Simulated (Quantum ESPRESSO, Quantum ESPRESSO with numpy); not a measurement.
# What limits the mobility in RbCl, part 2 of 2

Estimate the carrier mobilities of RbCl from masses, dielectric constants, phonons and deformation potentials. The cell was relaxed beforehand at this level; its volume lies 11.1 % under that of the starting entry.

Quantum ESPRESSO 7.5; DFT LDA, scalar-relativistic, plane waves, PseudoDojo stringent norm-conserving pseudopotentials.

So far, mean eps_0 (ions relaxed, fixed cell): step 6 (dynmat.x) 6.75.

**7. Zone-centre modes with the field of longitudinal waves**

Contents of dynmat.in:

```
 &input
    fildyn='g.dyn',
    asr='simple',
    fileig='dynmat.eig',
    q(1)=1.0,
    q(2)=0.0,
    q(3)=0.0,
 /
```

On the command line:

```
$ dynmat.x -in dynmat.in > dynmat.out
```

Log:

```text
[banner, memory and clock lines left out]
Program DYNMAT v.7.5

     Reading Dynamical Matrix from file g.dyn
     ...Force constants read
     ...epsilon and Z* read

     Polarizability (A^3 units)
     multiply by 0.611212 for Clausius-Mossotti correction
         8.233459    0.000000    0.000000
         0.000000    8.233459    0.000000
         0.000000    0.000000    8.233459

     IR activities are in (D/A)^2/amu units

# mode   [cm-1]    [THz]      IR
    1     -0.00   -0.0000    0.0000
    2     -0.00   -0.0000    0.0000
    3      0.00    0.0000    0.0000
    4    120.00    3.5975    1.4054
    5    120.00    3.5975    1.4054
    6    182.78    5.4797    1.4054
```

It took 0.47 s on 1 thread of Arm Neoverse V2, shared host; peak memory 0.3 GiB.

Numbers from this step:

```yaml
frequencies: 0, 0, 0, 120, 120, 182.8 cm⁻¹
```

**8. Models fed with these numbers**

The masses and dielectric data now enter closed formulas: Feynman's polaron for polar coupling, and, with the potentials and the stiffness, relaxation times for acoustic, polar and impurity scattering.

This step: DFT LDA, scalar-relativistic, plane waves, PseudoDojo stringent norm-conserving pseudopotentials (Quantum ESPRESSO with numpy post-processing).

Numbers from this step:

- electron hydrogenic level: 100 meV, effective-mass donor or acceptor, conductivity mass and static constant
- electron bohr radius: 10.6 Å

Parabolic valleys; elastic rates added, polar scattering with in-scattering (Rode's ladder). Electrons at 300 K, model:

| n = N_ionised (cm^-3) | mobility (cm²/Vs) | \|S\| (uV/K) | conductivity (S/cm) | power factor (uW/cm K²) |
| --- | --- | --- | --- | --- |
| 1.00e15 | 43.3 | 946 | 0.00694 | 0.0062 |
| 1.00e16 | 43 | 748 | 0.0689 | 0.0385 |
| 1.00e17 | 41.5 | 554 | 0.664 | 0.204 |
| 1.00e18 | 38 | 365 | 6.09 | 0.812 |
| 1.00e19 | 37 | 185 | 59.2 | 2.03 |
| 1.00e20 | 41.6 | 57 | 667 | 2.19 |

Isotropic Froehlich model, one effective LO mode; binding, v, w, mass and radius near 0 K, while the mobility takes v and w at 300 K. Polarons, by row:

| carrier | Froehlich alpha | alpha hw (meV) | Feynman binding energy (meV) | v | w | model mass v²/w² (band masses) | radius (Å) | Hellwarth mobility at 300 K (cm²/Vs) |
| --- | --- | --- | --- | --- | --- | --- | --- | --- |
| electron | 2.78 | 63 | 65.9 | 3.34 | 2.54 | 1.72 | 32.7 | 24.9 |
| hole | 6.62 | 150 | 173 | 5.37 | 1.65 | 10.6 | 7.37 | 1.11 |

300 K, model. Mobility, electron, mobility against carriers:

| carriers (cm^-3) | mobility, electron, mobility (cm²/Vs) |
| --- | --- |
| 1.0e15 | 43.3 |
| 1.0e16 | 43 |
| 1.0e17 | 41.5 |
| 1.0e18 | 38 |
| 1.0e19 | 37 |
| 1.0e20 | 41.6 |

Models at n = N_ionised = 1e16 cm^-3; no intervalley or optical deformation scattering. Electron mobility against temperature; values in cm²/Vs:

| temperature (K) | Hellwarth polaron | acoustic | polar optical | impurity | total |
| --- | --- | --- | --- | --- | --- |
| 100 | 84.4 | 15300 | 351 | 5410 | 287 |
| 150 | 44.7 | 8320 | 122 | 8480 | 113 |
| 200 | 33.3 | 5410 | 72.1 | 11800 | 69.2 |
| 300 | 24.9 | 2940 | 44.1 | 19200 | 43 |
| 400 | 21.3 | 1910 | 34.9 | 27300 | 34 |
| 500 | 19.2 | 1370 | 30.2 | 36000 | 29.3 |
| 700 | 16.7 | 826 | 25.1 | 55000 | 24 |

Models at n = N_ionised = 1e16 cm^-3; no intervalley or optical deformation scattering. Hole mobility, Hellwarth polaron against temperature:

| temperature (K) | hole mobility, Hellwarth polaron (cm²/Vs) |
| --- | --- |
| 100 | 3.56 |
| 150 | 1.68 |
| 200 | 1.28 |
| 300 | 1.11 |
| 400 | 1.09 |
| 500 | 1.09 |
| 700 | 1.08 |

Formulas: α = (e²/4πε₀ħ)(1/ε∞ − 1/ε₀)√(m/2ħω) with the density-of-states mass of one valley; Feynman's variational v and w at temperature (Ōsaka), with Hellwarth's mobility on the conductivity mass; acoustic rate ∝ D² kT g(E)/C; Brooks–Herring impurities; elastic rates added at each energy, and the polar term solved with its in-scattering on Rode's ladder of energies E ± ħω; hydrogenic level 13.6 eV · m/ε₀² on the conductivity mass. The relaxation-time rows were computed again from the same inputs, since a first pass had left out the in-scattering and read low.

The models took:

| Quantity | Value |
| --- | --- |
| masses from | DFT LDA, scalar-relativistic, plane waves, PseudoDojo stringent norm-conserving pseudopotentials  |
| coupling from | DFT LDA, scalar-relativistic, plane waves, PseudoDojo stringent norm-conserving pseudopotentials  |
| ε∞ | 2.908  |
| ε static | 6.748  |
| LO energy | 22.66 meV, effective (Hellwarth-Biaggio B) |
| longitudinal modulus | 48.2 GPa |
| potential reference | deepest semicore band  |
| electron DOS mass | 0.336 m_e, one valley and band |
| electron conductivity mass | 0.336 m_e |
| electron valleys or bands | 1  |
| electron deformation potential | 3.91 eV (0.5 at least) |
| hole DOS mass | 1.91 m_e, one valley and band |
| hole conductivity mass | 1.21 m_e |
| hole valleys or bands | 3  |

**9. Summary of results**

```yaml
electron_polaron: α = 2.78, binding 65.9 meV, Hellwarth mobility (polar modes) 24.9 cm²/Vs at 300 K
hole_polaron: α = 6.62, binding 173 meV, Hellwarth mobility (polar modes) 1.11 cm²/Vs at 300 K
electron_mobility_model_300_k_1e17_cm_minus3: 41.5 cm²/Vs
electron_hydrogenic_level: 100 meV, effective-mass donor or acceptor, conductivity mass and static constant
electron_bohr_radius: 10.6 Å
```

What this shows: The relaxation-time mobilities include in-scattering, computed again from the inputs after a first pass without it. The electron couples with intermediate strength, and forms a large polaron of raised mass. The hole couples strongly (α over 6): the continuum model fails near the lattice spacing, and a small polaron is likely. No relaxation-time mobility is given for the hole: its polar coupling is too strong for a scattering picture. The continuum model cannot tell whether a carrier traps itself on a few atoms, as holes do in many halides and oxides. Two models stand side by side: the polaron model dresses the carrier and counts polar modes alone, while the relaxation-time model keeps the bare mass and adds acoustic and impurity scattering, so their mobilities need not agree. Hellwarth's formula also reads low where kT is well under the phonon energy, by about 3kT/2ħω. For electrons at 300 K and 1e16 cm⁻³ the polar optical scattering limits the model's mobility. These are closed-form models on parabolic, isotropic bands, good for trends. They leave out intervalley, optical deformation and piezoelectric scattering, so where polar coupling is weak the mobilities can be several times too high, for holes up to ten times. Semilocal functionals usually give gaps that are too small, and light masses that are too light along with them. Spin–orbit coupling is left out, which can shift and split bands of the heavier elements.

[Launcher and loader lines and one remark on files are left out of these logs.]

[Logs are printed without paths, hosts, clocks, repeated set-up lines and the standing remarks that a program may print on its own settings, such as how far it seeks lower states.]

[Hosts, paths, dates, database ids (printed as entryN), source tags and the programs' standing remarks are cut or masked in the printed files.]
